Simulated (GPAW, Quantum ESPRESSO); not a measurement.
# Core-hole calculation of the Mg K edge in Mg (I4/mmm), part 2 of 2

Aim: the Mg K edge of Mg (I4/mmm) by two routes, a Lanczos recursion (XSpectra) and a sum over empty bands (GPAW), to see which features are robust.

Quantum ESPRESSO 7.5 and GPAW 26.7.0; core-hole supercells, plane-wave PAW LDA.

So far. Step 8 (Spectrum with XCH, Mg atom 1 (Quantum ESPRESSO)): The total-energy difference is 1307.49 eV. One term is added: -12.89 eV, since the hole is spin-paired here and a spin-polarised one costs that much less in the free atom (computed apart). The photon energy is then 1294.60 eV. The tabulated edge of the element is 1303 eV. The functional leaves an error in such absolute values: in the free atom LDA prices this hole 6.5 eV below PBE (computed apart), and PBE is itself good to a few eV.

This is not the structure that Mg takes at ambient pressure and room temperature (hexagonal, No. 194); it is a model or a phase of other conditions.

### Step 11. Spectrum without a core hole, Mg atom 1 (GPAW)

This cheap baseline ignores the attraction of the hole: it shows the absorber's empty states as they are in the ground state. The data set with a hole of occupation 0 only carries the core orbital.

The input, xas.py:

```python
import numpy as np
from ase import Atoms
from ase.parallel import parprint, paropen
from gpaw import GPAW, PW, FermiDirac, Mixer, MixerDif, setup_paths
from gpaw.test import gen
setup_paths.insert(0, '.')
gen('Mg', name='nch1s', xcname='LDA', corehole=(1, 0, 0), write_xml=True)
from gpaw.mpi import world
world.barrier()

atoms = Atoms('Mg',
    cell=[[-1.83599163, 1.83599163, 1.67940402],
     [1.83599163, -1.83599163, 1.67940402],
     [1.83599163, 1.83599163, -1.67940402]],
    scaled_positions=[[0, 0, 0]],
    pbc=True)
atoms.calc = calc = GPAW(legacy_gpaw=True, mode=PW(500, force_complex_dtype=True), xc='LDA', setups={0: 'nch1s'},
    kpts={'size': (14, 14, 14), 'gamma': True}, occupations=FermiDirac(0.1),
    charge=0, mixer=Mixer(0.1, 5, 50), maxiter=150,
    convergence={'density': 0.0001, 'eigenstates': 1e-6}, txt='scf.txt')
energy = atoms.get_potential_energy() + calc.get_reference_energy()
ef = calc.get_fermi_level()
out = dict(energy=energy, fermi=ef, forces=atoms.get_forces().tolist())
parprint(f'all-electron energy {energy:.4f} eV, Fermi level {ef:.4f} eV')
ev = np.array([[calc.get_eigenvalues(k, s) for k in range(len(calc.get_ibz_k_points()))] for s in range(calc.get_number_of_spins())])
out['homo'], out['lumo'], out['counts'] = ev[ev < ef].max(), ev[ev > ef].min(), sorted(set((ev < ef).sum((0, 2)).tolist()))
out['filled'] = (ev[:, 0] < ef).sum(1).tolist()

from ase.units import Ha
from gpaw.xas import dipole_matrix_elements
nb = int(calc.get_number_of_electrons() / 2) + 17
top = nb
nscf = calc.fixed_density(kpts={'size': (12, 12, 12), 'gamma': True},
    convergence={'eigenstates': 1.0}, txt='nscf.txt')
nscf.diagonalize_full_hamiltonian(nbands=nb)
cell = atoms.cell.array
ops = [cell.T @ U.T @ np.linalg.inv(cell.T) for U in nscf.wfs.kd.symmetry.op_scc]
E = np.arange(-25, 34, 0.1)
fwhm = np.interp(E, [4, 25], [0.9, 3.5])
Y, X, zero, highest = 0, 0, 1e9, 1e9
for spin in range(nscf.get_number_of_spins()):
    wfs = nscf.wfs
    A = dipole_matrix_elements(wfs.setups[0])
    eps = np.zeros((wfs.kd.nibzkpts, nb))
    d = np.zeros((3, A.shape[1], wfs.kd.nibzkpts, nb), complex)
    for kpt in wfs.kpt_u:
        if kpt.s == spin and 0 in kpt.P_ani:
            eps[kpt.k] = kpt.eps_n * Ha
            d[:, :, kpt.k] = (kpt.weight * wfs.nspins / 2) ** 0.5 * np.inner(A, kpt.P_ani[0])
    world.sum(eps)
    world.sum(d)
    T = np.einsum('amkn,bmkn->abkn', d, d.conj()).real
    T = sum(np.einsum('ai,ijkn,bj->abkn', R, T, R) for R in ops) / len(ops)
    empty = eps > ef
    zero, highest = min(zero, eps[empty].min()), min(highest, eps[:, top - 1].min())
    lines = [(eps, T, empty)] if spin == 0 else lines + [(eps, T, empty)]
for eps, T, empty in lines:
    f = np.einsum('aakn->akn', T).reshape(3, -1)
    x = eps.ravel() - zero
    w = np.interp(x, E, fwhm) / 2.35482
    g = np.exp(-0.5 * ((E[:, None] - x) / w) ** 2) / (w * (2 * np.pi) ** 0.5)
    Y = Y + (f * empty.ravel()) @ g.T
    X = X + (f * ~empty.ravel()) @ g.T
out.update(E=E.round(2).tolist(), xas=Y.tolist(), xes=X.tolist(), zero=zero, valid=highest - zero, nk=len(eps), nb=nb)
for i in range(0, len(E), 10):
    parprint(f'{E[i]:7.2f}', *(f'{v:10.3e}' for v in Y[:, i]))
import json
with paropen('out.json', 'w') as f:
    json.dump(out, f)
```

The run is started by

```console
> OMP_NUM_THREADS=1 mpirun -n 4 gpaw python xas.py
```

Hardware: 4 MPI ranks of Arm Neoverse V1, shared host.

The Mg K spectrum, Mg atom 1, no core hole (energy from the lowest empty level; intensity scaled to a mean of 1 over the first 20 eV; polarised curves are means over the symmetry-equivalent atoms):

| E (eV) | isotropic | ε ⊥ c | ε ∥ c |
| --- | --- | --- | --- |
| -2.0 | 0.00 | 0.00 | 0.00 |
| -1.5 | 0.00 | 0.00 | 0.00 |
| -1.0 | 0.00 | 0.00 | 0.00 |
| -0.5 | 0.06 | 0.05 | 0.07 |
| 0.0 | 0.30 | 0.29 | 0.34 |
| 0.5 | 0.57 | 0.58 | 0.56 |
| 1.0 | 0.63 | 0.65 | 0.61 |
| 1.5 | 0.66 | 0.66 | 0.65 |
| 2.0 | 0.72 | 0.74 | 0.67 |
| 2.5 | 0.74 | 0.77 | 0.68 |
| 3.0 | 0.75 | 0.80 | 0.65 |
| 3.5 | 0.87 | 0.92 | 0.78 |
| 4.0 | 0.91 | 0.97 | 0.79 |
| 4.5 | 0.90 | 0.93 | 0.84 |
| 5.0 | 0.86 | 0.85 | 0.88 |
| 5.5 | 0.87 | 0.84 | 0.94 |
| 6.0 | 0.93 | 0.89 | 1.02 |
| 6.5 | 0.95 | 0.92 | 1.02 |
| 7.0 | 0.91 | 0.89 | 0.95 |
| 7.5 | 0.88 | 0.86 | 0.92 |
| 8.0 | 0.96 | 0.96 | 0.97 |
| 8.5 | 1.09 | 1.12 | 1.03 |
| 9.0 | 1.14 | 1.18 | 1.07 |
| 9.5 | 1.13 | 1.15 | 1.10 |
| 10.0 | 1.16 | 1.17 | 1.14 |
| 10.5 | 1.21 | 1.21 | 1.19 |
| 11.0 | 1.20 | 1.18 | 1.22 |
| 11.5 | 1.16 | 1.12 | 1.23 |
| 12.0 | 1.16 | 1.12 | 1.23 |
| 12.5 | 1.19 | 1.17 | 1.23 |
| 13.0 | 1.21 | 1.21 | 1.22 |
| 13.5 | 1.20 | 1.20 | 1.19 |
| 14.0 | 1.18 | 1.19 | 1.17 |
| 14.5 | 1.18 | 1.19 | 1.16 |
| 15.0 | 1.18 | 1.19 | 1.17 |
| 15.5 | 1.18 | 1.17 | 1.19 |
| 16.0 | 1.17 | 1.14 | 1.22 |
| 16.5 | 1.15 | 1.10 | 1.25 |
| 17.0 | 1.12 | 1.05 | 1.27 |
| 17.5 | 1.10 | 1.02 | 1.26 |
| 18.0 | 1.07 | 0.98 | 1.24 |
| 18.5 | 1.04 | 0.96 | 1.20 |
| 19.0 | 1.00 | 0.93 | 1.13 |
| 19.5 | 0.95 | 0.92 | 1.03 |
| 20.0 | 0.91 | 0.91 | 0.91 |
| 20.5 | 0.87 | 0.91 | 0.80 |
| 21.0 | 0.85 | 0.92 | 0.70 |
| 21.5 | 0.83 | 0.93 | 0.63 |
| 22.0 | 0.81 | 0.94 | 0.57 |
| 22.5 | 0.80 | 0.94 | 0.52 |
| 23.0 | 0.78 | 0.93 | 0.49 |
| 23.5 | 0.76 | 0.90 | 0.48 |
| 24.0 | 0.74 | 0.87 | 0.49 |
| 24.5 | 0.72 | 0.83 | 0.52 |
| 25.0 | 0.71 | 0.78 | 0.56 |
| 25.5 | 0.69 | 0.73 | 0.62 |
| 26.0 | 0.67 | 0.68 | 0.67 |
| 26.5 | 0.66 | 0.64 | 0.71 |
| 27.0 | 0.65 | 0.60 | 0.74 |
| 27.5 | 0.64 | 0.58 | 0.76 |
| 28.0 | 0.63 | 0.56 | 0.77 |
| 28.5 | 0.62 | 0.54 | 0.77 |
| 29.0 | 0.61 | 0.53 | 0.77 |
| 29.5 | 0.61 | 0.53 | 0.77 |
| 30.0 | 0.60 | 0.53 | 0.76 |
| 30.5 | 0.61 | 0.54 | 0.75 |
| 31.0 | 0.62 | 0.56 | 0.75 |
| 31.5 | 0.65 | 0.60 | 0.75 |
| 32.0 | 0.70 | 0.67 | 0.75 |

Main maxima below 24 eV (height): 2.3 eV (0.74), 4.0 eV (0.91), 6.4 eV (0.96), 10.7 eV (1.21) and 13.0 eV (1.21). 

The same matrix elements for filled bands give the Mg K emission of Mg atom 1 (ground-state approximation; energy from the lowest empty level, largest value 1):

| E (eV) | emission |
| --- | --- |
| -24.00 | 0.00 |
| -23.25 | 0.00 |
| -22.50 | 0.00 |
| -21.75 | 0.00 |
| -21.00 | 0.00 |
| -20.25 | 0.00 |
| -19.50 | 0.00 |
| -18.75 | 0.00 |
| -18.00 | 0.00 |
| -17.25 | 0.00 |
| -16.50 | 0.00 |
| -15.75 | 0.00 |
| -15.00 | 0.00 |
| -14.25 | 0.00 |
| -13.50 | 0.00 |
| -12.75 | 0.00 |
| -12.00 | 0.00 |
| -11.25 | 0.00 |
| -10.50 | 0.00 |
| -9.75 | 0.00 |
| -9.00 | 0.00 |
| -8.25 | 0.00 |
| -7.50 | 0.00 |
| -6.75 | 0.02 |
| -6.00 | 0.08 |
| -5.25 | 0.18 |
| -4.50 | 0.29 |
| -3.75 | 0.41 |
| -3.00 | 0.58 |
| -2.25 | 0.71 |
| -1.50 | 0.98 |
| -0.75 | 0.91 |
| 0.00 | 0.46 |
| 0.75 | 0.02 |
| 1.50 | 0.00 |
| 2.25 | 0.00 |
| 3.00 | 0.00 |

Emission maxima: -1.4 eV (1.00).

### Step 12. Supercell without a hole, the energy reference (GPAW)

Total energies of two programs can't be mixed, so the cell and mesh of GPAW's hole run get a reference energy of their own.

The input, scf.py:

```python
import numpy as np
from ase import Atoms
from ase.parallel import parprint, paropen
from gpaw import GPAW, PW, FermiDirac, Mixer, MixerDif, setup_paths
from gpaw.test import gen
setup_paths.insert(0, '.')
gen('Mg', name='nch1s', xcname='LDA', corehole=(1, 0, 0), write_xml=True)
from gpaw.mpi import world
world.barrier()

atoms = Atoms('Mg8',
    cell=[[-3.67198326, 3.67198326, 3.35880804],
     [3.67198326, -3.67198326, 3.35880804],
     [3.67198326, 3.67198326, -3.35880804]],
    scaled_positions=[[0, 0, 0],
     [0, 0, 0.5],
     [0, 0.5, 0],
     [0.5, 0, 0],
     [0, 0.5, 0.5],
     [0.5, 0, 0.5],
     [0.5, 0.5, 0],
     [0.5, 0.5, 0.5]],
    pbc=True)
atoms.calc = calc = GPAW(legacy_gpaw=True, mode=PW(500, force_complex_dtype=True), xc='LDA', setups={0: 'nch1s'},
    kpts={'size': (5, 5, 5), 'gamma': True}, occupations=FermiDirac(0.1),
    charge=0, mixer=Mixer(0.1, 5, 50), maxiter=150,
    convergence={'density': 0.0001, 'eigenstates': 1e-6}, txt='scf.txt')
energy = atoms.get_potential_energy() + calc.get_reference_energy()
ef = calc.get_fermi_level()
out = dict(energy=energy, fermi=ef, forces=atoms.get_forces().tolist())
parprint(f'all-electron energy {energy:.4f} eV, Fermi level {ef:.4f} eV')
ev = np.array([[calc.get_eigenvalues(k, s) for k in range(len(calc.get_ibz_k_points()))] for s in range(calc.get_number_of_spins())])
out['homo'], out['lumo'], out['counts'] = ev[ev < ef].max(), ev[ev > ef].min(), sorted(set((ev < ef).sum((0, 2)).tolist()))
out['filled'] = (ev[:, 0] < ef).sum(1).tolist()
import json
with paropen('out.json', 'w') as f:
    json.dump(out, f)
```

The run is started by

```console
> OMP_NUM_THREADS=1 mpirun -n 4 gpaw python scf.py
```

Reference energy: -43432.749 eV with the cores included.

### Step 13. Spectrum with XCH, Mg atom 1 (GPAW)

The holes are 6.2 Å apart. The excited electron is kept in the cell, where it fills the lowest empty states and screens the hole. After the field has converged, empty bands are computed with the density fixed and the dipole matrix elements are summed.

xas.py: that of step 11 with these lines changed.

```diff
@@ -6,3 +6,3 @@
 setup_paths.insert(0, '.')
-gen('Mg', name='nch1s', xcname='LDA', corehole=(1, 0, 0), write_xml=True)
+gen('Mg', name='fch1s', xcname='LDA', corehole=(1, 0, 1), write_xml=True)
 from gpaw.mpi import world
@@ -10,11 +10,18 @@
 
-atoms = Atoms('Mg',
-    cell=[[-1.83599163, 1.83599163, 1.67940402],
-     [1.83599163, -1.83599163, 1.67940402],
-     [1.83599163, 1.83599163, -1.67940402]],
-    scaled_positions=[[0, 0, 0]],
+atoms = Atoms('Mg8',
+    cell=[[-3.67198326, 3.67198326, 3.35880804],
+     [3.67198326, -3.67198326, 3.35880804],
+     [3.67198326, 3.67198326, -3.35880804]],
+    scaled_positions=[[0, 0, 0],
+     [0, 0, 0.5],
+     [0, 0.5, 0],
+     [0.5, 0, 0],
+     [0, 0.5, 0.5],
+     [0.5, 0, 0.5],
+     [0.5, 0.5, 0],
+     [0.5, 0.5, 0.5]],
     pbc=True)
-atoms.calc = calc = GPAW(legacy_gpaw=True, mode=PW(500, force_complex_dtype=True), xc='LDA', setups={0: 'nch1s'},
-    kpts={'size': (14, 14, 14), 'gamma': True}, occupations=FermiDirac(0.1),
-    charge=0, mixer=Mixer(0.1, 5, 50), maxiter=150,
+atoms.calc = calc = GPAW(legacy_gpaw=True, mode=PW(500, force_complex_dtype=True), xc='LDA', setups={0: 'fch1s'},
+    kpts={'size': (5, 5, 5), 'gamma': True}, occupations=FermiDirac(0.1),
+    charge=-1, mixer=Mixer(0.1, 5, 50), maxiter=150,
     convergence={'density': 0.0001, 'eigenstates': 1e-6}, txt='scf.txt')
@@ -30,10 +37,9 @@
 from gpaw.xas import dipole_matrix_elements
-nb = int(calc.get_number_of_electrons() / 2) + 17
-top = nb
-nscf = calc.fixed_density(kpts={'size': (12, 12, 12), 'gamma': True},
-    convergence={'eigenstates': 1.0}, txt='nscf.txt')
-nscf.diagonalize_full_hamiltonian(nbands=nb)
+nb = int(calc.get_number_of_electrons() / 2) + 111
+top, nb = nb, nb + 8 + nb // 12
+nscf = calc.fixed_density(kpts={'size': (6, 6, 6), 'gamma': True}, nbands=nb,
+    convergence={'bands': top, 'eigenstates': 1e-5}, maxiter=60, txt='nscf.txt')
 cell = atoms.cell.array
 ops = [cell.T @ U.T @ np.linalg.inv(cell.T) for U in nscf.wfs.kd.symmetry.op_scc]
-E = np.arange(-25, 34, 0.1)
+E = np.arange(-6, 34, 0.1)
 fwhm = np.interp(E, [4, 25], [0.9, 3.5])
```

The run is started by

```console
> OMP_NUM_THREADS=1 mpirun -n 4 gpaw python xas.py
```

Hardware: 4 MPI ranks.

The Mg K spectrum, Mg atom 1, excited-electron core hole (neutral cell) (energy from the lowest empty level; intensity scaled to a mean of 1 over the first 20 eV; polarised curves are means over the symmetry-equivalent atoms):

| E (eV) | isotropic | ε ⊥ c | ε ∥ c |
| --- | --- | --- | --- |
| -2.00 | 0.00 | 0.00 | 0.00 |
| -1.25 | 0.00 | 0.00 | 0.00 |
| -0.50 | 0.12 | 0.10 | 0.15 |
| 0.25 | 0.73 | 0.72 | 0.74 |
| 1.00 | 0.87 | 0.91 | 0.78 |
| 1.75 | 1.04 | 1.11 | 0.89 |
| 2.50 | 1.04 | 1.12 | 0.88 |
| 3.25 | 1.13 | 1.19 | 1.01 |
| 4.00 | 1.12 | 1.08 | 1.18 |
| 4.75 | 0.96 | 0.87 | 1.15 |
| 5.50 | 1.22 | 1.14 | 1.37 |
| 6.25 | 1.18 | 1.17 | 1.20 |
| 7.00 | 1.01 | 1.03 | 0.97 |
| 7.75 | 1.22 | 1.25 | 1.15 |
| 8.50 | 1.20 | 1.23 | 1.15 |
| 9.25 | 1.14 | 1.15 | 1.11 |
| 10.00 | 1.18 | 1.16 | 1.21 |
| 10.75 | 1.11 | 1.06 | 1.23 |
| 11.50 | 1.06 | 1.01 | 1.15 |
| 12.25 | 1.07 | 1.06 | 1.10 |
| 13.00 | 1.02 | 1.03 | 1.00 |
| 13.75 | 0.96 | 0.98 | 0.93 |
| 14.50 | 0.95 | 0.96 | 0.93 |
| 15.25 | 0.93 | 0.91 | 0.96 |
| 16.00 | 0.89 | 0.85 | 0.98 |
| 16.75 | 0.85 | 0.80 | 0.96 |
| 17.50 | 0.82 | 0.78 | 0.89 |
| 18.25 | 0.77 | 0.75 | 0.79 |
| 19.00 | 0.71 | 0.74 | 0.66 |
| 19.75 | 0.67 | 0.73 | 0.54 |
| 20.50 | 0.65 | 0.74 | 0.46 |
| 21.25 | 0.63 | 0.74 | 0.42 |
| 22.00 | 0.62 | 0.72 | 0.41 |
| 22.75 | 0.60 | 0.69 | 0.43 |
| 23.50 | 0.59 | 0.65 | 0.48 |
| 24.25 | 0.59 | 0.61 | 0.55 |
| 25.00 | 0.58 | 0.56 | 0.62 |
| 25.75 | 0.57 | 0.52 | 0.67 |
| 26.50 | 0.57 | 0.50 | 0.70 |
| 27.25 | 0.58 | 0.50 | 0.73 |
| 28.00 | 0.60 | 0.52 | 0.75 |
| 28.75 | 0.61 | 0.54 | 0.77 |
| 29.50 | 0.64 | 0.57 | 0.77 |
| 30.25 | 0.67 | 0.63 | 0.77 |
| 31.00 | 0.73 | 0.71 | 0.77 |

Main maxima below 24 eV (height): 2.1 eV (1.10), 3.7 eV (1.14), 5.8 eV (1.27), 8.0 eV (1.25) and 10.0 eV (1.18). 

The total-energy difference is 1307.43 eV. With the free-atom term of -12.89 eV for this edge, the photon energy is 1294.54 eV.

### Step 14. The two programs side by side

The line shapes differ (Lorentzian half width 0.4 eV up to 4 eV, rising linearly to 1.75 eV at 25 eV (not a setting of the program: the run's 0.4 eV curve was folded afterwards with a further Lorentzian above 4 eV), against Gaussian full width 0.9 eV up to 4 eV, rising linearly to 3.5 eV at 25 eV), so both get a further Gaussian of 1.5 eV full width before they are compared; the Lorentzian tails remain.

| E (eV) | XSpectra | GPAW |
| --- | --- | --- |
| -2.00 | 0.09 | 0.00 |
| -1.25 | 0.14 | 0.05 |
| -0.50 | 0.29 | 0.26 |
| 0.25 | 0.53 | 0.60 |
| 1.00 | 0.72 | 0.85 |
| 1.75 | 0.85 | 0.99 |
| 2.50 | 0.94 | 1.06 |
| 3.25 | 1.00 | 1.10 |
| 4.00 | 1.03 | 1.08 |
| 4.75 | 1.05 | 1.07 |
| 5.50 | 1.09 | 1.14 |
| 6.25 | 1.10 | 1.14 |
| 7.00 | 1.10 | 1.11 |
| 7.75 | 1.14 | 1.16 |
| 8.50 | 1.16 | 1.19 |
| 9.25 | 1.15 | 1.16 |
| 10.00 | 1.15 | 1.15 |
| 10.75 | 1.13 | 1.12 |
| 11.50 | 1.11 | 1.08 |
| 12.25 | 1.09 | 1.06 |
| 13.00 | 1.07 | 1.02 |
| 13.75 | 1.04 | 0.97 |
| 14.50 | 1.02 | 0.95 |
| 15.25 | 1.00 | 0.92 |
| 16.00 | 0.97 | 0.89 |
| 16.75 | 0.94 | 0.85 |
| 17.50 | 0.91 | 0.81 |
| 18.25 | 0.88 | 0.77 |
| 19.00 | 0.84 | 0.72 |
| 19.75 | 0.81 | 0.68 |
| 20.50 | 0.79 | 0.65 |
| 21.25 | 0.78 | 0.63 |
| 22.00 | 0.77 | 0.62 |
| 22.75 | 0.76 | 0.60 |
| 23.50 | 0.75 | 0.59 |
| 24.25 | 0.75 | 0.59 |
| 25.00 | 0.76 | 0.58 |
| 25.75 | 0.76 | 0.57 |
| 26.50 | 0.77 | 0.57 |
| 27.25 | 0.79 | 0.58 |
| 28.00 | 0.82 | 0.60 |
| 28.75 | 0.85 | 0.62 |
| 29.50 | 0.88 | 0.64 |
| 30.25 | 0.92 | 0.68 |
| 31.00 | 0.97 | 0.71 |

|  | XSpectra | GPAW |
| --- | --- | --- |
| k mesh of the spectrum | 6×6×6 | 6×6×6 |
| cutoff (eV) | 544 | 500 |
| highest intensity below 16 eV after the common broadening, eV (height) | 8.4 (1.16) | 8.3 (1.19) |
| zero, corrected photon energy (eV) | 1294.6 | 1294.5 |
| core time, hole field and spectrum | 17 min | – |

### Step 15. With and without the hole

XSpectra's curves. Both curves are counted from their own zero, so only the shift of weight within the empty states shows.

| E (eV) | no hole | XCH |
| --- | --- | --- |
| -2.0 | 0.04 | 0.06 |
| -1.0 | 0.08 | 0.11 |
| 0.0 | 0.28 | 0.43 |
| 1.0 | 0.49 | 0.71 |
| 2.0 | 0.59 | 0.90 |
| 3.0 | 0.65 | 0.94 |
| 4.0 | 0.77 | 0.99 |
| 5.0 | 0.78 | 0.96 |
| 6.0 | 0.86 | 1.16 |
| 7.0 | 0.87 | 0.97 |
| 8.0 | 0.91 | 1.21 |
| 9.0 | 1.13 | 1.09 |
| 10.0 | 1.13 | 1.23 |
| 11.0 | 1.23 | 1.06 |
| 12.0 | 1.16 | 1.23 |
| 13.0 | 1.31 | 1.06 |
| 14.0 | 1.26 | 1.04 |
| 15.0 | 1.30 | 1.07 |
| 16.0 | 1.26 | 1.04 |
| 17.0 | 1.32 | 0.90 |
| 18.0 | 1.17 | 1.01 |
| 19.0 | 1.20 | 0.80 |
| 20.0 | 0.98 | 0.83 |
| 21.0 | 1.03 | 0.81 |
| 22.0 | 0.96 | 0.80 |
| 23.0 | 1.03 | 0.76 |
| 24.0 | 0.88 | 0.76 |
| 25.0 | 0.91 | 0.90 |
| 26.0 | 0.90 | 0.70 |
| 27.0 | 0.76 | 0.75 |
| 28.0 | 0.87 | 0.91 |
| 29.0 | 0.88 | 0.89 |
| 30.0 | 0.80 | 0.93 |
| 31.0 | 0.80 | 1.02 |
| 32.0 | 0.95 | 1.28 |

With each curve scaled to its own mean, the area from −2 to 6 eV with the hole is 5.6 against 4.1, and the centre of weight from −1 to 20 eV moves by -1.2 eV: the hole pulls the absorber's empty states down.

### Step 16. What came out

| Property | Result |
| --- | --- |
| absorber and edge | Mg K, atom 1 of the ground-state input (counted from 1) |
| surroundings | 8 Mg at 3.09 Å, 2 Mg at 3.36 Å and 4 Mg at 3.67 Å (14-fold, site symmetry 4/mmm) |
| highest intensity below 16 eV (XSpectra, narrow line) | 10.2 eV above the zero, height 1.24 |
| photon energy of the zero, with the added terms | 1294.6 eV (raw 1307.5 eV; LDA puts this hole about 6 eV below PBE, itself good to a few eV) |

What this shows: The two programs agree closely: 6 % r.m.s. remains over the first 14 eV after a relative shift of 0.2 eV, and their photon-energy zeros differ by 0.1 eV. In XSpectra the Mg K edge of atom 1, with 8 Mg at 3.09 Å, 2 Mg at 3.36 Å and 4 Mg at 3.67 Å (14-fold, site symmetry 4/mmm), has its highest intensity of the first 16 eV at 10.2 eV above the zero, near 1305 eV in photon energy (LDA puts this hole about 6 eV below PBE, itself good to a few eV), 1.2 times the mean level of the first 20 eV (Lorentzian half width 0.4 eV). In XSpectra: With each curve scaled to its own mean, the area from −2 to 6 eV with the hole is 5.6 against 4.1, and the centre of weight from −1 to 20 eV moves by -1.2 eV: the hole pulls the absorber's empty states down. In GPAW: With each curve scaled to its own mean, the area from −2 to 6 eV with the hole is 6.3 against 4.7, and the centre of weight from −1 to 20 eV moves by -1.3 eV: the hole pulls the absorber's empty states down. In XSpectra, at the Mg K edge of atom 1 polarisation matters most near 19.9 eV, where the curves differ by 0.3 on this scale. 3 further runs of this session are left out of this account as redundant. The holes are only 6.2 Å apart, so the shape is probably not converged with cell size; no larger cell was run here. Lifetime broadening is put in by hand, and intensities beyond about 20 eV depend on it and on the partial waves; weight that the partial waves miss at high energy is lost. The structure is a computed Materials Project entry and may be a hypothetical form.

[Logs are printed without paths, hosts, clocks, repeated set-up lines and the standing remarks that a program may print on its own settings, such as how far it seeks lower states.]

[Hosts, paths, dates, database ids (printed as entryN), source tags and the programs' standing remarks are cut or masked in the printed files.]

[Lists of maxima count a maximum above −3 eV only where it reaches 4 % of the highest in the window and stands out from its surroundings by 2 % of it (1.5 % where it reaches 55 %); shoulders and weaker maxima are passed over, and of the rest the first, up to two pre-edge ones and the few strongest are named.]
